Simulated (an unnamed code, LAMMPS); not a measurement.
# Settings and their price: liquid K2Si2O5 at 1350 K (126 atoms)

Density of this cell: 2.18 g/cm³. The cell holds 126 atoms: 28 K, 70 O and 28 Si. Its edges and angles: a = 13.179 Å, b = 13.179 Å, c = 13.179 Å, α = 90.0°, β = 90.0°, γ = 90.0°. 126 atoms (28 K, 70 O, 28 Si) placed at random at 2.18 g/cm³, melted at 4500 K for 20 ps at fixed volume with the Morse and Coulomb pair potential with partial charges (Pedone, Malavasi, Menziani, Cormack and Segre, J. Phys. Chem. B 110, 11780 (2006)). Snapshot at the end of a hold of 20 ps at 1350 K and fixed volume.

Geometry: as built.

Reference run: Kohn-Sham DFT, PBE, PAW (set soft_2), plane waves (unnamed code), cutoff 420 eV, Γ point, fermi-dirac smearing of 0.116 eV.

```
r.m.s. force component                           : 2.399 eV/Å
pressure                                         : 2.621 GPa
gap (highest filled to lowest empty level) : 1.202 eV
SCF cycles                                       : 11
time                                             : 4.7 s on 1 × NVIDIA H100 80GB HBM3 with 6 threads of AMD EPYC 7R13 (Zen 3), shared host
```

**Question.** The same geometry is run again with each of these changes. How far do the results move, and how long does each run take?
- functional HSE06
- functional r2SCAN (500 eV)
- functional LDA
- functional PBE0
- functional PBEsol
- functional B3LYP

Differences are against the plane-wave reference (Kohn-Sham DFT, PBE, PAW (set soft_2), plane waves), whose r.m.s. force component is 2.40 eV/Å. Times are for 1 × NVIDIA H100 80GB HBM3 with 6 threads of AMD EPYC 7R13 (Zen 3), shared host. The reference's time includes grids, which some other runs skip.

```tsv
run	Δ force, r.m.s. (meV/Å)	share of r.m.s. force (%)	Δ pressure (GPa)	Δ gap (eV)	cycles	time	host memory (GiB)	planned on the GPU (GiB)
reference	-	-	-	-	11	4.7 s	1.3	5.8
functional HSE06	214	8.91	-2.90	1.31	19	74 s	6.7	7.2
functional r2SCAN (500 eV)	173	7.21	-3.03	0.487	11	7.3 s	1.7	7
functional LDA	202	8.44	-4.85	-0.123	12	4.9 s	1.2	5.8
functional PBE0	218	9.09	-2.97	2.07	19	76 s	6.6	7.2
functional PBEsol	70.0	2.92	-1.94	0.0292	12	4.6 s	1.3	5.8
functional B3LYP	198	8.26	-1.87	1.62	20	76 s	6.6	7.2
```

Among the changes of functional, dispersion, potentials or spin set against this reference, functional PBE0 moves the forces most, by 218 meV/Å r.m.s. (9.1 %). The gap changes by +1.31 eV with HSE06. 

[Logs are printed without paths, hosts, clocks, repeated set-up lines and the standing remarks that a program may print on its own settings, such as how far it seeks lower states.]

[Hosts, paths, dates, database ids (printed as entryN), source tags and the programs' standing remarks are cut or masked in the printed files.]
